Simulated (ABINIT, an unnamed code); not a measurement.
# Excitons of Ca2Si (Fm-3m): kernels and approximations, part 2 of 3

Wanted: excitons and ε₂ of Ca2Si (Fm-3m), with cost.

ABINIT 10.8.3.22 (patched build) and the unnamed code; LDA and many-body steps on it, plane waves. Known limits of the many-body steps: not at the basis limit; mesh may overstate the screening; coarse k mesh; bindings not settled in the k mesh.

So far. Step 5 (Excitons): The lowest state lies at 1.006 eV, 0.038 eV under the direct gap. Step 6 (Triplet (no exchange term)): The lowest triplet lies at 0.972 eV; without spin-orbit coupling triplets are dark, so no spectrum is read.

### 7. Beyond Tamm-Dancoff

Level of this step: Bethe-Salpeter equation on LDA with a scissors shift, plane waves, norm-conserving pseudopotentials (ABINIT).

Input file run.abi:

```
acell 3*1.0 Angstrom
rprim 
  -0.000000000000 3.585232820000 3.585232820000
  3.585232820000 -0.000000000000 3.585232820000
  3.585232820000 3.585232820000 -0.000000000000
ntypat 2
znucl 20 14
natom 3
typat 1 1 2
xred 
  0.750000000000 0.750000000000 0.750000000000
  0.250000000000 0.250000000000 0.250000000000
  0.000000000000 0.000000000000 0.000000000000
pp_dirpath "pseudos"
pseudos "Ca.upf, Si.upf"
ecut 30
ngkpt 2 2 2
nshiftk 1
shiftk 0 0 0
kptopt 1
chksymbreak 0
istwfk *1
occopt 1
irdwfk 1
optdriver 99
bs_calctype 1
mbpt_sciss 0.535 eV
bs_loband 10
nband 16
bs_exchange_term 1
bs_coulomb_term 11
bs_coupling 1
bs_algorithm 1
bs_freq_mesh 0 5 0.05 eV
zcut 0.15 eV
ecuteps 3.6
ecutwfn 15
inclvkb 2
irdscr 1
indata_prefix "in"
outdata_prefix "out"
tmpdata_prefix "tmp"
```

Started as:

```bash
$ abinit run.abi > log
```

Numbers of over 12 decimals in the logs are rounded to 6 here.

The log of the run:

```text
.Version 10.8.3.22 of ABINIT. v10.8.2 released Aug 2026.

 Symmetries : space group Fm -3 m (#225); Bravais cF (face-center cubic)
[... echo of the input left out ...]
== DATASET  1 ==================================================================
-   mpi_nproc: 1, omp_nthreads: -1 (-1 if OMP is not activated)

--- !DatasetInfo
iteration_state: {dtset: 1, }
dimensions: {natom: 3, nkpt: 3, mband: 16, nsppol: 1, nspinor: 1, nspden: 1, mpw: 1759, }
cutoff_energies: {ecut:  15.0, pawecutdg:  -1.0, }
electrons: {nelect:   2.40000000E+01, charge:   0.00000000E+00, occopt:   1.00000000E+00, tsmear:   1.00000000E-02, }

 Exciton: Calculation of dielectric properties by solving the Bethe-Salpeter equation
 in frequency domain and reciprocal space on a transitions basis set.
 Based on a program developed by L. Reining, V. Olevano, F. Sottile,
 S. Albrecht, and G. Onida. Incorporated in ABINIT by M. Giantomassi.

.Using double precision arithmetic ; gwpc =  8

[... cell and pseudopotentials left out ...]
--------------------------------------------------------------------------------

 ==== K-mesh for the wavefunctions ====
 Number of points in the irreducible wedge :     3
[... list of points left out ...]
 Together with 48 symmetry operations and time-reversal symmetry
 yields     8 points in the full Brillouin Zone.

 ==== Q-mesh for the screening function ====
 Number of points in the irreducible wedge :     3
[... list of points left out ...]
 Together with 48 symmetry operations and time-reversal symmetry
 yields     8 points in the full Brillouin Zone.

 vcoul_init : cutoff-mode = AUXILIARY_FUNCTION
 q-points for optical limit:   1
     1)      0.000010    0.000020    0.000030
 setmesh: FFT mesh size selected  =    25x   25x   25
[...]
q = (  1.245104  0.000000  0.000000) [r.l.u.]
 q = (  0.000000  1.245104  0.000000) [r.l.u.]
 q = (  0.000000  0.000000  1.245104) [r.l.u.]
 q = (  0.000000  1.078292  1.078292) [r.l.u.]
 q = (  1.078292  0.000000  1.078292) [r.l.u.]
 q = (  1.078292  1.078292  0.000000) [r.l.u.]
 Number of electrons calculated from density =   23.9930; Expected =   24.0000
 average of density, n =  0.038575
 r_s =    1.8360
 omega_plasma =   18.9456 [eV]

. Writing resonant excitonic Hamiltonian on file out_BSR; file size=   0.00 [Gb].
. Writing coupling excitonic Hamiltonian on file out_BSC; file size=   0.00 [Gb].
. Direct diagonalization of the full excitonic Hamiltonian, Matrix size= 192
. Using LAPACK sequential version to solve FHv = ev with H positive definite.
 First excitonic eigenvalue:    1.01 [eV].
 Last  excitonic eigenvalue:    6.37 [eV].

 GW  direct gap       1.04  0.00 [eV]
 EXC direct gap       1.01  0.00 [eV]
 EXC binding energy   0.04  0.00 [eV]

 Excitonic eigenvalues up to the GW energy gap [eV]
 97 (  1.01  0.00)
 98 (  1.03  0.00)
 99 (  1.03  0.00)

 Macroscopic dielectric function:
 omega [eV] <KS_RPA_nlf>  <GW_RPA_nlf>  <BSE>
   0.0000  80.9785   0.0000  47.9512   0.0000  42.2489  -0.0000
   0.0500  81.3532   3.3099  48.0218   0.4588  42.3080   0.3820
   0.1000  82.4842   6.9191  48.2349   0.9288  42.4863   0.7727
[...]
0.4000  92.2015  69.7939  53.0136   4.8198  46.4612   3.9417
   0.4500  76.7308  93.4314  54.5699   5.8774  47.7469   4.7796

 Writing KS-RPA macroscopic dielectric function without local fields to file: out_RPA_NLF_MDF
 Writing GW-RPA macroscopic dielectric function without local fields to file: out_GW_NLF_MDF
 Writing EXC Macroscopic dielectric function to file: out_EXC_MDF

== END DATASET(S) ==============================================================
================================================================================

 -outvars: echo values of variables after computation  --------
           etotal      0.0000000000E+00
            nband          16
             nkpt           3
          spgroup         225
 [... the other variables as echoed above ...]

 Calculation completed.
```

1 MPI rank of Arm Neoverse V2, shared host.

Numbers from this step:

```
direct gap of the transition levels              : 1.044 eV
transitions in the window                        : 96
lowest state                                     : 1.01 eV
binding of the lowest state below the direct gap : 0.03400 eV
Coulomb term of one mesh cell                    : 0.06638 eV
```

The binding is 0.51 times the screened Coulomb term of one mesh cell (0.07 eV), so it is not shown settled.

The lowest state lies at 1.010 eV, 0.034 eV under the direct gap.

### 8. RPA with local fields (no direct term)

Changes to run.abi since step 7:

```diff
@@ -28,8 +28,8 @@
 bs_loband 10
-nband 16
+nband 21
 bs_exchange_term 1
-bs_coulomb_term 11
-bs_coupling 1
-bs_algorithm 1
-bs_freq_mesh 0 5 0.05 eV
+bs_coulomb_term 0
+bs_coupling 0
+bs_algorithm 2
+bs_freq_mesh 0 7 0.05 eV
 zcut 0.15 eV
@@ -39,2 +39,4 @@
 irdscr 1
+bs_haydock_niter 300
+bs_haydock_tol -0.02 0
 indata_prefix "in"
```

Started as:

```bash
$ abinit run.abi > log
```

The log of the run:

```text
.Version 10.8.3.22 of ABINIT. v10.8.2 released Aug 2026.

 Symmetries : space group Fm -3 m (#225); Bravais cF (face-center cubic)
[... echo of the input left out ...]
== DATASET  1 ==================================================================
-   mpi_nproc: 1, omp_nthreads: -1 (-1 if OMP is not activated)

--- !DatasetInfo
iteration_state: {dtset: 1, }
dimensions: {natom: 3, nkpt: 3, mband: 21, nsppol: 1, nspinor: 1, nspden: 1, mpw: 1759, }
cutoff_energies: {ecut:  15.0, pawecutdg:  -1.0, }
[...]
0.0500  83.2992   3.3117  49.7414   0.4601  43.3355   0.3380
   0.1000  84.4311   6.9227  49.9551   0.9313  43.4940   0.6833
[...]
0.4000  94.1667  69.8087  54.7463   4.8299  47.0074   3.4308
   0.4500  78.7012  93.4482  56.3061   5.8888  48.1364   4.1385

== END DATASET(S) ==============================================================
================================================================================

 -outvars: echo values of variables after computation  --------
           etotal      0.0000000000E+00
            nband          21
             nkpt           3
          spgroup         225
 [... the other variables as echoed above ...]

 Calculation completed.
```

This step gave:

* direct gap of the transition levels: 1.044 eV
* transitions in the window: 216

### 9. Dielectric constant by perturbation theory

This step: unnamed code; DFT, LDA, linear response to an electric field, plane waves, PAW.

The response to a uniform field gives ε∞, a yardstick for the screening that GW builds on its mesh.

Input file input.yaml:

```yaml
crystal:
  lattice:
    - [0.0, 3.58523282, 3.58523282]
    - [3.58523282, 0.0, 3.58523282]
    - [3.58523282, 3.58523282, 0.0]
  atoms:
    - { symbol: Ca, position: [0.75, 0.75, 0.75] }
    - { symbol: Ca, position: [0.25, 0.25, 0.25] }
    - { symbol: Si, position: [0.0, 0.0, 0.0] }
kpoints:
  mp_grid: { grid: [6, 6, 6] }
hamiltonian:
  xc: lda
scf:
  occupations: { method: fixed }
dielectric: {}
```

Started as:

```bash
$ dft run input.yaml --threads 1 --pin off --max-ram 1382MiB --backend cpu --events-out ev --progress --plain --runs-dir out
```

The log of the run:

```text
Engine: dft, aarch64-unknown-linux-gnu
Pseudopotentials: kind: paw
Pseudopotential: Ca, paw, valence charge 10, recommended cutoff 420 eV (normal), Ca.paw
Pseudopotential: Si, paw, valence charge 4, recommended cutoff 420 eV (normal), Si.paw
Functional definition: SPW92
  exchange = slater_x
  correlation = pw_c
Crystal: 3 atoms, lattice volume = 92.168 Å³
[...]
site 1:
         1.87747    0.00000    0.00000
         0.00000    1.87747   -0.00000
         0.00000    0.00000    1.87747
    site 2:
        -3.75494   -0.00000   -0.00000
        -0.00000   -3.75494    0.00000
         0.00000    0.00000   -3.75494
  Z* charge neutrality: 1.844e-4 e pre-enforcement
  solved inside a basis spanned on kpoints, on 8×8×8 k-points, its susceptibility summed on 10×10×10: ε∞ is read to err by 4.7e-2, Z* by 2.2e-2 e (field_mesh: kpoints solves on kpoints); Z* is corrected for what the basis lacks
[key lines of the parts left out:]
SCF converged after 7 iterations
Free energy (F): -4155.273830 eV
Fermi energy:    4.871417 eV
```

It took 40 s on 1 thread; peak memory 0.56 GiB.

The field response gives a mean ε∞ of 12.73, which the model screening below takes as its input.

### 10. Model screening

This step: ABINIT 10.8.3.22 (patched build); Bethe-Salpeter equation on LDA with a scissors shift, plane waves, norm-conserving pseudopotentials.

Changes to run.abi since step 8:

```diff
@@ -30,3 +30,3 @@
 bs_exchange_term 1
-bs_coulomb_term 0
+bs_coulomb_term 21
 bs_coupling 0
@@ -38,3 +38,4 @@
 inclvkb 2
-irdscr 1
+mdf_epsinf 12.73
+irdden 1
 bs_haydock_niter 300
```

Started as:

```bash
$ abinit run.abi > log
```

The log of the run:

```text
.Version 10.8.3.22 of ABINIT. v10.8.2 released Aug 2026.

 Symmetries : space group Fm -3 m (#225); Bravais cF (face-center cubic)
[... echo of the input left out ...]
== DATASET  1 ==================================================================
-   mpi_nproc: 1, omp_nthreads: -1 (-1 if OMP is not activated)

--- !DatasetInfo
iteration_state: {dtset: 1, }
dimensions: {natom: 3, nkpt: 3, mband: 21, nsppol: 1, nspinor: 1, nspden: 1, mpw: 1759, }
cutoff_energies: {ecut:  15.0, pawecutdg:  -1.0, }
[...]
0.0500  83.2992   3.3117  49.7414   0.4601  56.3282   0.8013
   0.1000  84.4311   6.9227  49.9551   0.9313  56.6840   1.6325
[...]
0.4000  94.1667  69.8087  54.7463   4.8299  64.9716   9.8157
   0.4500  78.7012  93.4482  56.3061   5.8888  67.7522  12.5812

== END DATASET(S) ==============================================================
================================================================================

 -outvars: echo values of variables after computation  --------
           etotal      0.0000000000E+00
            nband          21
             nkpt           3
          spgroup         225
 [... the other variables as echoed above ...]

 Calculation completed.
```

Numbers from this step:

* direct gap of the transition levels: 1.044 eV
* transitions in the window: 216
* Coulomb term of one mesh cell: 0.3556 eV

### 11. Empty states on the mesh, 4×4×4 mesh, 27 bands

This step: DFT, LDA, plane waves, norm-conserving pseudopotentials.

Input file run.abi:

```
acell 3*1.0 Angstrom
rprim 
  -0.000000000000 3.585232820000 3.585232820000
  3.585232820000 -0.000000000000 3.585232820000
  3.585232820000 3.585232820000 -0.000000000000
ntypat 2
znucl 20 14
natom 3
typat 1 1 2
xred 
  0.750000000000 0.750000000000 0.750000000000
  0.250000000000 0.250000000000 0.250000000000
  0.000000000000 0.000000000000 0.000000000000
pp_dirpath "pseudos"
pseudos "Ca.upf, Si.upf"
ecut 30
ngkpt 4 4 4
nshiftk 1
shiftk 0.11 0.21 0.31
kptopt 3
chksymbreak 0
iscf -2
irdden 1
istwfk *1
nband 27
nbdbuf 4
tolwfr 1e-09
nstep 60
prtvol 0
indata_prefix "in"
outdata_prefix "out"
tmpdata_prefix "tmp"
```

Started as:

```bash
$ abinit run.abi > log
```

The log of the run:

```text
.Version 10.8.3.22 of ABINIT. v10.8.2 released Aug 2026.

 Symmetries : space group Fm -3 m (#225); Bravais cF (face-center cubic)
[... echo of the input left out ...]
== DATASET  1 ==================================================================
-   mpi_nproc: 1, omp_nthreads: -1 (-1 if OMP is not activated)

--- !DatasetInfo
iteration_state: {dtset: 1, }
dimensions: {natom: 3, nkpt: 64, mband: 27, nsppol: 1, nspinor: 1, nspden: 1, mpw: 4915, }
cutoff_energies: {ecut:  30.0, pawecutdg:  -1.0, }
[...]
-0.10906    0.11138    0.11625    0.11627    0.19509    0.19566    0.19727    0.29888
   0.30059    0.30156    0.32592    0.32881    0.33076    0.33686    0.34346    0.34507
   0.35487    0.36300    0.49594
 prteigrs : prtvol=0 or 1, do not print more k-points.

== END DATASET(S) ==============================================================
================================================================================

 -outvars: echo values of variables after computation  --------
            nband          27
             nkpt          64
          spgroup         225
 [... the other variables as echoed above ...]

 Calculation completed.
```

This step gave:

```yaml
gap: 0.6027 eV
k_of_the_valence_top: -0.4725, -0.4475, 0.0775
k_of_the_conduction_bottom: 0.0275, -0.4475, -0.4225
least_direct_gap: 0.6076 eV
k_points_computed: 64
lowest_point_of_the_top_converged_band_above_the_valence_top: 5.819 eV
```

On this mesh the gap is 0.603 eV.

### 12. Denser, shifted k mesh (4×4×4)

This step: Bethe-Salpeter equation on LDA with a scissors shift, plane waves, norm-conserving pseudopotentials.

Changes to run.abi since step 11:

```diff
@@ -21,10 +21,23 @@
 chksymbreak 0
-iscf -2
+istwfk *1
+occopt 1
+irdwfk 1
+optdriver 99
+bs_calctype 1
+mbpt_sciss 0.535 eV
+bs_loband 10
+nband 22
+bs_exchange_term 1
+bs_coulomb_term 21
+bs_coupling 0
+bs_algorithm 2
+bs_freq_mesh 0 7 0.05 eV
+zcut 0.15 eV
+ecuteps 3
+ecutwfn 15
+inclvkb 2
+mdf_epsinf 12.73
 irdden 1
-istwfk *1
-nband 27
-nbdbuf 4
-tolwfr 1e-09
-nstep 60
-prtvol 0
+bs_haydock_niter 300
+bs_haydock_tol -0.02 0
 indata_prefix "in"
```

Started as:

```bash
$ abinit run.abi > log
```

The log of the run:

```text
.Version 10.8.3.22 of ABINIT. v10.8.2 released Aug 2026.

 Symmetries : space group Fm -3 m (#225); Bravais cF (face-center cubic)
[... echo of the input left out ...]
== DATASET  1 ==================================================================
-   mpi_nproc: 1, omp_nthreads: -1 (-1 if OMP is not activated)

--- !DatasetInfo
iteration_state: {dtset: 1, }
dimensions: {natom: 3, nkpt: 64, mband: 22, nsppol: 1, nspinor: 1, nspden: 1, mpw: 1751, }
cutoff_energies: {ecut:  15.0, pawecutdg:  -1.0, }
[...]
0.0500  15.8921   0.1658  12.1500   0.0406  12.4016   0.0535
   0.1000  15.9618   0.3398  12.1695   0.0818  12.4268   0.1080
[...]
0.4000  17.4663   2.4429  12.5868   0.3785  12.9795   0.5344
   0.4500  17.8064   3.3274  12.7154   0.4455  13.1547   0.6433

== END DATASET(S) ==============================================================
================================================================================

 -outvars: echo values of variables after computation  --------
           etotal      0.0000000000E+00
            nband          22
             nkpt          64
          spgroup         225
 [... the other variables as echoed above ...]

 Calculation completed.
```

This step gave:

```
direct gap of the transition levels : 1.143 eV
transitions in the window           : 1920
Coulomb term of one mesh cell       : 0.1778 eV
```

The ε₂ has structure finer than the step of the table below, so its rows give means over 0.2 eV, whole bins alone (the curve runs from 0 to 6.95 eV). Peaks (eV: height): BSE 1.00: 7.18, 2.05: 8.56, 3.05: 14.6, 4.55: 10.4; no electron-hole interaction 1.15: 7.28, 2.20: 10.5, 3.20: 15.3, 4.65: 10.4; Kohn-Sham, no shift 0.65: 7.19, 1.70: 10.4, 2.70: 15.3, 4.15: 10.4.

Mean over the three Cartesian directions of q; broadening 0.15 eV; transition window only. Limits: finite bands, cutoff and mesh; exciton not shown settled in the k mesh. ε₂ against photon energy; means over each step:

```tsv
photon energy (eV)	BSE	no electron-hole interaction	Kohn-Sham, no shift
0.2	0.220	0.165	0.753
0.4	0.525	0.371	2.49
0.6	1.14	0.703	6.31
0.8	3.05	1.45	5.56
1.0	6.55	3.90	7.02
1.2	5.27	6.79	8.33
1.4	6.73	5.62	8.92
1.6	7.46	7.89	9.93
1.8	7.63	8.59	9.37
2.0	8.27	9.21	8.78
2.2	7.34	10.2	12.7
2.4	7.04	8.82	14.6
2.6	9.95	9.76	15.0
2.8	11.4	13.9	13.9
3.0	14.0	14.7	12.6
3.2	13.0	15.1	11.2
3.4	12.8	13.2	7.84
3.6	11.1	12.4	6.80
3.8	7.92	10.2	7.56
4.0	7.10	7.22	9.44
4.2	7.83	6.92	9.89
4.4	9.56	8.12	7.46
4.6	10.2	9.97	5.27
4.8	9.22	9.26	4.03
5.0	7.59	6.69	4.02
5.2	6.10	4.72	4.02
5.4	6.39	3.96	4.24
5.6	6.88	4.04	4.07
5.8	6.51	4.09	3.42
6.0	5.29	4.26	2.80
6.2	4.21	3.90	2.01
6.4	3.02	3.21	1.29
6.6	1.94	2.58	0.863
6.8	1.22	1.74	0.605
```

### 13. Empty states on the mesh, 4×4×4 mesh, 27 bands

This step: DFT, LDA, plane waves, norm-conserving pseudopotentials.

Changes to run.abi since step 12:

```diff
@@ -21,23 +21,10 @@
 chksymbreak 0
+iscf -2
+irdden 1
 istwfk *1
-occopt 1
-irdwfk 1
-optdriver 99
-bs_calctype 1
-mbpt_sciss 0.535 eV
-bs_loband 10
-nband 22
-bs_exchange_term 1
-bs_coulomb_term 21
-bs_coupling 0
-bs_algorithm 2
-bs_freq_mesh 0 7 0.05 eV
-zcut 0.15 eV
-ecuteps 3
-ecutwfn 15
-inclvkb 2
-mdf_epsinf 12.73
-irdden 1
-bs_haydock_niter 300
-bs_haydock_tol -0.02 0
+nband 27
+nbdbuf 4
+tolwfr 1e-09
+nstep 60
+prtvol 0
 indata_prefix "in"
```

Started as:

```bash
$ abinit run.abi > log
```

The log of the run:

```text
.Version 10.8.3.22 of ABINIT. v10.8.2 released Aug 2026.

 Symmetries : space group Fm -3 m (#225); Bravais cF (face-center cubic)
[... echo of the input left out ...]
== DATASET  1 ==================================================================
-   mpi_nproc: 1, omp_nthreads: -1 (-1 if OMP is not activated)

--- !DatasetInfo
iteration_state: {dtset: 1, }
dimensions: {natom: 3, nkpt: 64, mband: 27, nsppol: 1, nspinor: 1, nspden: 1, mpw: 4915, }
cutoff_energies: {ecut:  30.0, pawecutdg:  -1.0, }
[...]
-0.10906    0.11138    0.11625    0.11627    0.19509    0.19566    0.19727    0.29888
   0.30059    0.30156    0.32592    0.32881    0.33076    0.33686    0.34346    0.34507
   0.35487    0.36300    0.49594
 prteigrs : prtvol=0 or 1, do not print more k-points.

== END DATASET(S) ==============================================================
================================================================================

 -outvars: echo values of variables after computation  --------
            nband          27
             nkpt          64
          spgroup         225
 [... the other variables as echoed above ...]

 Calculation completed.
```

Numbers from this step:

| Quantity | Value |
| --- | --- |
| gap | 0.6027 eV |
| k of the valence top | -0.4725, -0.4475, 0.0775 |
| k of the conduction bottom | 0.0275, -0.4475, -0.4225 |
| least direct gap | 0.6076 eV |
| k points computed | 64 |
| lowest point of the top converged band, above the valence top | 5.819 eV |

On this mesh the gap is 0.603 eV.

### 14. Denser, shifted k mesh (4×4×4)

This step: Bethe-Salpeter equation on LDA with a scissors shift, plane waves, norm-conserving pseudopotentials.

Changes to run.abi since step 13:

```diff
@@ -21,10 +21,23 @@
 chksymbreak 0
-iscf -2
+istwfk *1
+occopt 1
+irdwfk 1
+optdriver 99
+bs_calctype 1
+mbpt_sciss 0.535 eV
+bs_loband 10
+nband 22
+bs_exchange_term 1
+bs_coulomb_term 21
+bs_coupling 0
+bs_algorithm 2
+bs_freq_mesh 0 7 0.05 eV
+zcut 0.15 eV
+ecuteps 3
+ecutwfn 15
+inclvkb 2
+mdf_epsinf 12.73
 irdden 1
-istwfk *1
-nband 27
-nbdbuf 4
-tolwfr 1e-09
-nstep 60
-prtvol 0
+bs_haydock_niter 300
+bs_haydock_tol -0.02 0
 indata_prefix "in"
```

Started as:

```bash
$ abinit run.abi > log
```

The log of the run:

```text
.Version 10.8.3.22 of ABINIT. v10.8.2 released Aug 2026.

 Symmetries : space group Fm -3 m (#225); Bravais cF (face-center cubic)
[... echo of the input left out ...]
== DATASET  1 ==================================================================
-   mpi_nproc: 1, omp_nthreads: -1 (-1 if OMP is not activated)

--- !DatasetInfo
iteration_state: {dtset: 1, }
dimensions: {natom: 3, nkpt: 64, mband: 22, nsppol: 1, nspinor: 1, nspden: 1, mpw: 1751, }
cutoff_energies: {ecut:  15.0, pawecutdg:  -1.0, }
[...]
0.0500  15.8921   0.1658  12.1500   0.0406  12.4016   0.0535
   0.1000  15.9618   0.3398  12.1695   0.0818  12.4268   0.1080
[...]
0.4000  17.4663   2.4429  12.5868   0.3785  12.9795   0.5344
   0.4500  17.8064   3.3274  12.7154   0.4455  13.1547   0.6433

== END DATASET(S) ==============================================================
================================================================================

 -outvars: echo values of variables after computation  --------
           etotal      0.0000000000E+00
            nband          22
             nkpt          64
          spgroup         225
 [... the other variables as echoed above ...]

 Calculation completed.
```

Numbers from this step:

```yaml
direct_gap_of_the_transition_levels: 1.143 eV
transitions_in_the_window: 1920
coulomb_term_of_one_mesh_cell: 0.1778 eV
```

The ε₂ has structure finer than the step of the table below, so its rows give means over 0.2 eV, whole bins alone (the curve runs from 0 to 6.95 eV). Peaks (eV: height): BSE 1.00: 7.18, 2.05: 8.56, 3.05: 14.6, 4.55: 10.4; no electron-hole interaction 1.15: 7.28, 2.20: 10.5, 3.20: 15.3, 4.65: 10.4; Kohn-Sham, no shift 0.65: 7.19, 1.70: 10.4, 2.70: 15.3, 4.15: 10.4.

Mean over the three Cartesian directions of q; broadening 0.15 eV; transition window only. Limits: finite bands, cutoff and mesh; exciton not shown settled in the k mesh. The ε₂ by photon energy; means over each step:

(Unchanged from step 12.)

(Part 2 of 3 ends here.)

[Paths, hosts, dates, memory and timing lines, banners, echoed tables and standing remarks are left out of the program output.]

[Logs are printed without paths, hosts, clocks, repeated set-up lines and the standing remarks that a program may print on its own settings, such as how far it seeks lower states.]

[Runs of the session that timed out or met a known fault of the program may be left out.]

[Hosts, paths, dates, database ids (printed as entryN), source tags and the programs' standing remarks are cut or masked in the printed files.]

[G0W0 gaps are taken among the corrected bands and points alone; a level outside them can change the order at an edge.]

[Where the unnamed code stands beside ABINIT at settings called matched, ABINIT's density can come from a denser mesh and the files from another edition; pairs whose starting gaps differed by over 0.03 eV were left out, so agreement reads better than it is.]
